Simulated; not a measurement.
# CdSe (P6_3mc): Cd_i (6-fold void), q = +1, part 2 of 2

Wanted: the geometry of Cd_i (6-fold void) at charge +1 in CdSe (P6_3mc), and the states that it brings. We take a cell of 72 host atoms with 1 Cd put in.

Plane-wave PAW DFT, r2SCAN and PBEsol; relaxation and single points of a defect supercell at fixed charge in a uniform background.

So far: The starting structure; Relaxation, r2SCAN.

### Step 3. Single point

Level of this step: plane-wave PAW DFT, r2SCAN; single point of a charged defect supercell on the structure relaxed with r2SCAN; PAW set soft_1.

Defect states can disperse in a cell of this size, so the energy is taken again at a 2×2×2 shifted mesh, on the relaxed structure. This run also reports how far each state near the gap is spread, and the spin density at the nuclei.

The sampling is now a 2×2×2 shifted mesh.

Input file qp1_M1.point/input.yaml:

```yaml
crystal:
  checkpoint: "../qp1_M1.relax.run"
  host: checkpoint
total_charge: 1
basis:
  ecutwfc: 500
  xc_grid: 2
hamiltonian:
  xc: r2scan
  pseudopotentials: { kind: paw, paw: { folder: soft_1 } }
kpoints:
  mp_grid: { grid: [2, 2, 2], shift: [0.5, 0.5, 0.5] }
magnetization:
  spin_polarized: true
  initial_magnetization: 1
  spin_locking: { lock_magnetization: hard }
scf:
  occupations: { method: fermi_dirac, width: 0.01 }
  max_iter: 60
output:
  forces: true
  eigenvalues: true
  charged_corrections:
    epsilon: [8.02, 8.02, 8.09]
    static_epsilon: [11.43, 11.43, 12.09]
    defect_position: [0.278183, 0.721817, 0.094]
  eigenstates: { localisation: true }
  populations: true
  efg: {}
checkpoint:
  read: "../qp1_M1.relax.run"
  write: "../qp1_M1.point.run"
  compress: false
  write_wavefunctions: false
  write_every: 100000
```

Started as:

```sh
dft run input.yaml --threads 6 --pin off --max-ram 37683MiB --backend cuda --events-out ev --progress --plain --runs-dir out
```

Numbers of over 12 decimals in the logs are rounded to 6 here.

The program printed:

```text
[...]
crystal.checkpoint: the structure is that of <dir>, a `relax` run, at its step 9: its result, under r2scan at a charge of 1 e; 73 atoms read, 0 with a starting moment; crystal.structure_sha256 for this input is
Cd: output.efg is read without spin–orbit coupling, which moves field gradients at and beside such atoms by some per cent and up to a factor of two; PAW files take it under magnetization.noncollinear and magnetization.spin_orbit
[...]
concurrent solve slots: 4 of 6 are kept, ahead of what memory takes: no pass of the eigensolver takes more rounds on 4
[...]
GPU FFT provider: cuFFT
GPU libraries: cuBLAS 13.8.2, cuFFT 12.4.0, cuSOLVER 12.3.4
Crystal: 73 atoms, lattice volume = 2079.577 Å³
Basis set: ecut = 500 eV, 52785 PW (Γ), exchange–correlation on 192×192×216 points (8 copies of the dense FFT grid, shifted against one another)
Bands: 790, of which v1, the nominal top of the filled ones, is band 658 counted from 1 (657 counted from 0)
Symmetry: 1 space group operations
[...]
k-points: 4 of 8 (time reversal used)
[...]
Stability of the state it starts from, as read at its close in the collinear treatment: not read, because the mixer in use, unlike msr1, does not test its closes by its own steps (another_mixer); its run was given moments
Starting moments: Σ|m| = 1 μB on 73 of 73 sites; this step starts from the density that it was given
[...]
GPU buffer pool allocated for 995328 grid points (all kernels)
[...]
SCF iter  10: F=-503199.493551 eV  HF=-503199.493551 eV  |F-HF|=4.69e-8  |Δ(HF+E_count)|=   6.16e-8  Δρ=8.29e-7 (↑8.29e-7 ↓7.77e-7)  dr2=4.34e-8  dr2_τ=2.34e-10  dr2_m=8.74e-10  M=1.000 μB ∫|m|=1.132 μB  ethr=7.60e-12  ⟨swp⟩=4.0  Hψ=20576  notcnv=0
SCF 1 converged in 10 iterations: F = -503199.493551 eV  dr2 = 4.34e-8
[...]
this state was not tested for a lower state beside it, because the mixer in use, unlike msr1, does not test its closes by its own steps (another_mixer; see scf.mixing.algorithm and scf.lower_state_search)
SCF converged after 10 iterations
Magnetization: 1.0000 μB (658.0000 up, 657.0000 down)
Absolute magnetization: 1.1376 μB (∫|ρ↑−ρ↓|, with the PAW one-centre terms)
[...]
Per-site moments (μB) at R_I (Å): [(0.00271332, 1.090455), (0.000211244, 1.093024), (0.000542009, 1.083716), [... 70 left out ...]
Free energy (F): -503199.493551 eV
[...]
Internal energy: -503199.493551 eV  (E = F + TS)
E sigma→0 (E₀):  -503199.493551 eV
Fermi energy:    8.264911 (↑ 8.509656, ↓ 7.532116) eV
[...]
--- Forces (eV/Å), atoms counted from 1 ---
  atom   1  Cd     0.01086701    -0.02056289     0.01316001
  atom   2  Cd    -0.02049763     0.00693971     0.01987758
  [... 6 atoms left out ...]
  atom   9  Cd    -0.01599498    -0.02031329     0.00799571
  [... 1 atom left out ...]
  atom  11  Se     0.07754328     0.02142794    -0.05571272
  [... 4 atoms left out ...]
  atom  16  Se    -0.00431085     0.04015608     0.02073265
  [... 1 atom left out ...]
  atom  18  Cd    -0.01382504     0.00700120     0.00723595
  [... 5 atoms left out ...]
  atom  24  Se     0.01561774    -0.01158233     0.00371651
  [... 10 atoms left out ...]
  atom  35  Se    -0.03389915     0.02392838    -0.04462018
  [... 5 atoms left out ...]
  atom  41  Cd     0.01175009     0.01986479     0.01149082
  [... 1 atom left out ...]
  atom  43  Se     0.02213121    -0.08201189    -0.06018262
  [... 4 atoms left out ...]
  atom  48  Se    -0.03609955    -0.01402804     0.01997852
  [... 24 atoms left out ...]
  atom  73  Cd    -0.00911587     0.00574690     0.02569705
  max |Σ_I F_I| component: 1.77e-3 eV/Å
--- PAW observables at the nuclei: V_zz in 10²¹ V/m², potentials from the cell's mean, atoms counted from 1 ---
  [... 16 lines on atoms farther from the defect left out ...]
  atom   9  Cd V_zz =    -6.795689   η = 0.7002   by run symmetry: allowed
            electrostatic potential = -7704.044810 V   contact ρ = 1092716.379384 e/Å³   contact ρ_s (e/Å³): all electrons -0.228821, valence -0.211765
  [... 2 lines on atoms farther from the defect left out ...]
  atom  11  Se V_zz =    +6.720332   η = 0.0594   by run symmetry: allowed
[...]
atom  16  Se V_zz =    -2.896002   η = 0.0675   by run symmetry: allowed
[...]
atom  18  Cd V_zz =    -4.480610   η = 0.6099   by run symmetry: allowed
[...]
atom  24  Se V_zz =    -2.908365   η = 0.0093   by run symmetry: allowed
[...]
atom  35  Se V_zz =    +6.757746   η = 0.0427   by run symmetry: allowed
[...]
atom  41  Cd V_zz =    -6.907514   η = 0.6929   by run symmetry: allowed
[...]
atom  43  Se V_zz =    +6.726848   η = 0.0586   by run symmetry: allowed
[...]
atom  48  Se V_zz =    -2.922531   η = 0.0498   by run symmetry: allowed
[...]
atom  73  Cd V_zz =    +2.471261   η = 0.0166   by run symmetry: allowed
[...]
F Makov-Payne    = n/a  (the rows are of the electrons' constant alone; dft place-levels tells what screens the charge)
[...]
--- Band table (eV; the first three rows and the last of 8) ---
[...]
[... further k-points left out ...]
--- Löwdin populations: 73 sites ---
  site symbol       q [e]    m [muB]
     0     Cd     18.7326     0.0043
     1     Cd     18.7309     0.0004
  [... 6 atoms left out ...]
     8     Cd     18.7594     0.0019
  [... 1 atom left out ...]
    10     Se     17.0890     0.0547
  [... 4 atoms left out ...]
    15     Se     17.0753     0.0340
  [... 1 atom left out ...]
    17     Cd     18.7466    -0.0004
  [... 5 atoms left out ...]
    23     Se     17.0753     0.0343
  [... 10 atoms left out ...]
    34     Se     17.0874     0.0551
  [... 5 atoms left out ...]
    40     Cd     18.7594     0.0018
  [... 1 atom left out ...]
    42     Se     17.0890     0.0548
  [... 4 atoms left out ...]
    47     Se     17.0755     0.0343
  [... 24 atoms left out ...]
    72     Cd     19.1561     0.4215
  spilling = 0.004946 (of n_electrons = 1315.000000)
```

The job ended after 73 s (1 × NVIDIA H100 80GB HBM3 with 6 threads of AMD EPYC 7R13 (Zen 3), shared host; peak memory 8.8 GiB).

Under r2SCAN at a 2×2×2 shifted mesh the largest force component on this structure is 0.08 eV/Å.

States next to the filling edge at the first k-point, on the run's own zero (eigenstates.tsv). The participation number counts the atoms that a state is spread over, of 73; bands count from 0.

| spin | band | energy (eV) | occupation | participation | largest share on | share |
| --- | --- | --- | --- | --- | --- | --- |
| down | 651 | 6.372 | 1.00 | 44.9 | Se51 | 0.04 |
| down | 652 | 6.399 | 1.00 | 43.2 | Se23 | 0.05 |
| down | 653 | 6.415 | 1.00 | 47.4 | Se39 | 0.04 |
| down | 654 | 6.426 | 1.00 | 45.7 | Se63 | 0.04 |
| down | 655 | 6.568 | 1.00 | 48.9 | Se56 | 0.03 |
| down | 656 | 6.619 | 1.00 | 46.0 | Se55 | 0.04 |
| down | 657 | 8.574 | 0.00 | 9.4 | Cd73 | 0.29 |
| down | 658 | 9.231 | 0.00 | 65.4 | Cd73 | 0.05 |
| down | 659 | 9.667 | 0.00 | 57.9 | Cd34 | 0.04 |
| down | 660 | 9.731 | 0.00 | 60.0 | Cd33 | 0.04 |
| down | 661 | 9.938 | 0.00 | 54.5 | Cd18 | 0.04 |
| up | 652 | 6.393 | 1.00 | 43.1 | Se23 | 0.05 |
| up | 653 | 6.407 | 1.00 | 46.7 | Se39 | 0.05 |
| up | 654 | 6.420 | 1.00 | 45.3 | Se63 | 0.04 |
| up | 655 | 6.561 | 1.00 | 48.4 | Se56 | 0.03 |
| up | 656 | 6.613 | 1.00 | 45.4 | Se55 | 0.04 |
| up | 657 | 8.203 | 1.00 | 8.2 | Cd73 | 0.31 |
| up | 658 | 9.195 | 0.00 | 70.2 | Cd73 | 0.03 |
| up | 659 | 9.634 | 0.00 | 53.3 | Cd34 | 0.05 |
| up | 660 | 9.711 | 0.00 | 59.4 | Cd33 | 0.04 |
| up | 661 | 9.905 | 0.00 | 50.8 | Cd18 | 0.04 |
| up | 662 | 10.001 | 0.00 | 46.6 | Cd9 | 0.06 |

Under r2SCAN at the first k-point of a 2×2×2 shifted mesh, the highest filled state is spin up, spread over 8 of 73 atoms, and the lowest empty one, 0.37 eV above it, is spin down, spread over 9 of 73 atoms.

Löwdin populations of the atoms near the centre, and their excess over far atoms of the same element, which can also hold differences between inequivalent host sites (the log counts sites from 0):

| atom | distance from the centre (Å) | electrons | excess |
| --- | --- | --- | --- |
| Cd73 | 1.22 | 19.156 | 0.425 |
| Se24 | 2.58 | 17.075 | -0.004 |
| Se43 | 2.58 | 17.089 | 0.009 |
| Se11 | 2.59 | 17.089 | 0.009 |
| Cd18 | 2.67 | 18.747 | 0.015 |
| Cd41 | 2.68 | 18.759 | 0.028 |
| Cd9 | 2.68 | 18.759 | 0.028 |
| Se48 | 3.98 | 17.076 | -0.004 |

The largest moments in the atoms' spheres: Cd73 0.20, Se35 0.04, Se11 0.04, Se43 0.04, Se24 0.03, Se48 0.03 μB.

Contact couplings A = (2/3) μ0 ge μB gN μN ρs / (2S h), for each element's most abundant magnetic isotope:

| atom | isotope | distance from the centre (Å) | contact spin density (e/Å³) | A (MHz) |
| --- | --- | --- | --- | --- |
| Cd73 | 111Cd | 1.22 | 49.8 | -7032.9 |
| Cd34 | 111Cd | 6.70 | 2.51 | -353.9 |
| Cd58 | 111Cd | 5.12 | 2.46 | -346.6 |
| Cd26 | 111Cd | 5.12 | 2.44 | -344.4 |
| Se35 | 77Se | 4.00 | 2.21 | 280.3 |
| Se11 | 77Se | 2.59 | 2.17 | 275.6 |
| Se43 | 77Se | 2.58 | 2.16 | 274.1 |
| Se48 | 77Se | 3.98 | 1.55 | 196.8 |
| Se24 | 77Se | 2.58 | 1.54 | 195.6 |
| Se16 | 77Se | 3.99 | 1.53 | 194.4 |

### Step 4. Single point on the relaxed structure, PBEsol

PBEsol on the same structure is run to see how far the result rests on the functional, though not on the errors that semilocal functionals share; the sampling changes too, to one point at (¼, ¼, ¼), so differences hold both changes.

The sampling is now one point at (¼, ¼, ¼).

Input file qp1_M1.pbesol/input.yaml:

```yaml
crystal:
  checkpoint: "../qp1_M1.relax.run"
  host: checkpoint
total_charge: 1
basis:
  ecutwfc: 420
  xc_grid: 2
hamiltonian:
  xc: pbesol
  pseudopotentials: { kind: paw, paw: { folder: soft_1 }, xc_functional: pbe }
kpoints:
  mp_grid: { grid: [1, 1, 1], shift: [0.25, 0.25, 0.25] }
magnetization:
  spin_polarized: true
  initial_magnetization: 1
  spin_locking: { lock_magnetization: hard }
scf:
  occupations: { method: fermi_dirac, width: 0.01 }
  max_iter: 60
output:
  forces: true
  eigenvalues: true
  charged_corrections:
    epsilon: [8.02, 8.02, 8.09]
    static_epsilon: [11.43, 11.43, 12.09]
    defect_position: [0.278183, 0.721817, 0.094]
checkpoint:
  write: "../qp1_M1.pbesol.run"
  compress: false
  write_wavefunctions: false
  write_every: 100000
```

The program printed:

```text
[...]
GPU FFT provider: cuFFT
GPU libraries: cuBLAS 13.8.2, cuFFT 12.4.0, cuSOLVER 12.3.4
Crystal: 73 atoms, lattice volume = 2079.577 Å³
Basis set: ecut = 420 eV, 40691 PW (Γ), exchange–correlation on 180×180×192 points (8 copies of the dense FFT grid, shifted against one another)
Bands: 790, of which v1, the nominal top of the filled ones, is band 658 counted from 1 (657 counted from 0)
Symmetry: 1 space group operations
[...]
k-points: 1
[...]
Starting moments: Σ|m| = 1 μB on 1 of 73 sites
[...]
GPU buffer pool allocated for 777600 grid points (all kernels)
[...]
SCF iter   1: F=—  HF=-498154.581714 eV  |F-HF|=—  |Δ(HF+E_count)|=         —  Δρ=2.68e-2 (↑2.51e-2 ↓2.68e-2)  dr2=5.96e1  dr2_m=7.86e-1  M=1.000 μB ∫|m|=1.012 μB  β_m=0.30  ethr=3.10e-3  ⟨swp⟩=6.0  Hψ=5530  notcnv=0
[...]
--- Forces (eV/Å), atoms counted from 1 ---
  atom   1  Cd     0.00113953     0.00512908    -0.00233580
  atom   2  Cd    -0.00185929    -0.00387441    -0.00027535
  [... 6 atoms left out ...]
  atom   9  Cd     0.02668317     0.02896090     0.02549099
  [... 1 atom left out ...]
  atom  11  Se     0.04578714     0.02484431    -0.01440547
  [... 4 atoms left out ...]
  atom  16  Se     0.00986282     0.01158645     0.01227018
  [... 1 atom left out ...]
  atom  18  Cd     0.02635812    -0.01382610    -0.03068790
  [... 5 atoms left out ...]
  atom  24  Se     0.02644610    -0.01344520     0.01497447
  [... 10 atoms left out ...]
  atom  35  Se    -0.05665333     0.03042133    -0.02370807
  [... 5 atoms left out ...]
  atom  41  Cd    -0.01277444    -0.03656214     0.02452573
  [... 1 atom left out ...]
  atom  43  Se    -0.00084024    -0.04970663    -0.01231683
  [... 4 atoms left out ...]
  atom  48  Se    -0.00836935    -0.01703263     0.01261624
  [... 24 atoms left out ...]
  atom  73  Cd    -0.00038850     0.00022308    -0.01518337
  max |Σ_I F_I| component: 2.06e-4 eV/Å
[...]
--- Band table (eV) ---
[...]
[key lines of the parts left out:]
SCF converged after 11 iterations
Magnetization: 1.0000 μB (658.0000 up, 657.0000 down)
Free energy (F): -498133.018036 eV
Fermi energy:    8.215841 (↑ 8.496954, ↓ 7.533165) eV
```

Run time: 5 s. Hardware: 1 × NVIDIA H100 80GB HBM3 with 6 threads; peak memory 1.7 GiB; 8.6 s of CPU time.

Under PBEsol at one point at (¼, ¼, ¼) the largest force component on this structure is 0.06 eV/Å. Filled and empty levels lie 0.17 eV apart, against 0.39 eV under r2SCAN at the same k-points.

The largest moments in the atoms' spheres: Cd73 0.19, Se43 0.05, Se11 0.05, Se35 0.04, Se16 0.03, Se48 0.03 μB.

From the caveats of place-levels on the r2SCAN run of this state at a 2×2×2 shifted mesh, each cut to its opening words:

- charge +1 (1 μB): it parts from the run at its places by a charge that spreads by about 2.3 Å along one vector (2 Å or more is wide), by the spins about the atoms, where the [...]
- charge +1 (1 μB): flagged: stability check not made

### Step 5. What came out

```
charge                                                                 : +1
total moment                                                           : 1.00 μB, locked in the input
energy gained in the first finished relaxation of this state as set up : 2.80 eV, from the start as set up
largest displacement from the places given at the start (r2SCAN)       : 1.23 Å
neighbours of Cd73 (r2SCAN)                                            : Se 2.86, Se 2.86, Se 2.86, Cd 3.00, Cd 3.01, Cd 3.01 Å
highest filled state at the first k-point                              : spin up, spread over 8 of 73 atoms
lowest empty state at the first k-point                                : 0.37 eV above it, spin down, spread over 9 of 73 atoms
largest contact hyperfine coupling                                     : -7033 MHz (111Cd, Cd73)
```

**Reading.** At charge +1 the cell relaxes by 2.80 eV from its start (a figure that depends in part on that start) in its first finished relaxation; after the last one (r2SCAN) atoms stand up to 1.23 Å from the places given at the start; at the first k-point the highest filled state is spread over 8 of 73 atoms and the lowest empty one lies 0.37 eV above it. place-levels (r2SCAN) holds charge +1 at 1 μB, and puts (+2/+1) at 1.14 eV and (+1/0) at 1.32 eV (with band filling) (no change of the lowest state) above the valence top, with a gap of 1.10 eV. The energy fell by 2.798 eV from the randomly displaced start; against the sites as typed, Cd73 ends farthest off, by 1.23 Å, once the mean shift is taken out. Cd73 ends 1.22 Å from where it was put, so the defect's name tells the start alone. Against a neutral run at the same places, place-levels reads the difference in charge as wide (2.31 Å where it is widest against the cell, wide from 1.95 Å); the carrier so read can be that of either run. Keep in mind: r2SCAN makes the gap too small and tends to spread out bound carriers; spin–orbit coupling, which can matter with heavy atoms, is left out.

[Logs are printed without paths, hosts, clocks, repeated set-up lines and the standing remarks that a program may print on its own settings, such as how far it seeks lower states.]

[Hosts, paths, dates, database ids (printed as entryN), source tags and the programs' standing remarks are cut or masked in the printed files.]

[A defect's name tells the site on which it was built; relaxed atoms can leave that site.]

[For some hosts the program warned that the k-mesh of the response run may be too coarse for force constants and the static dielectric constant; such warnings are not shown here.]
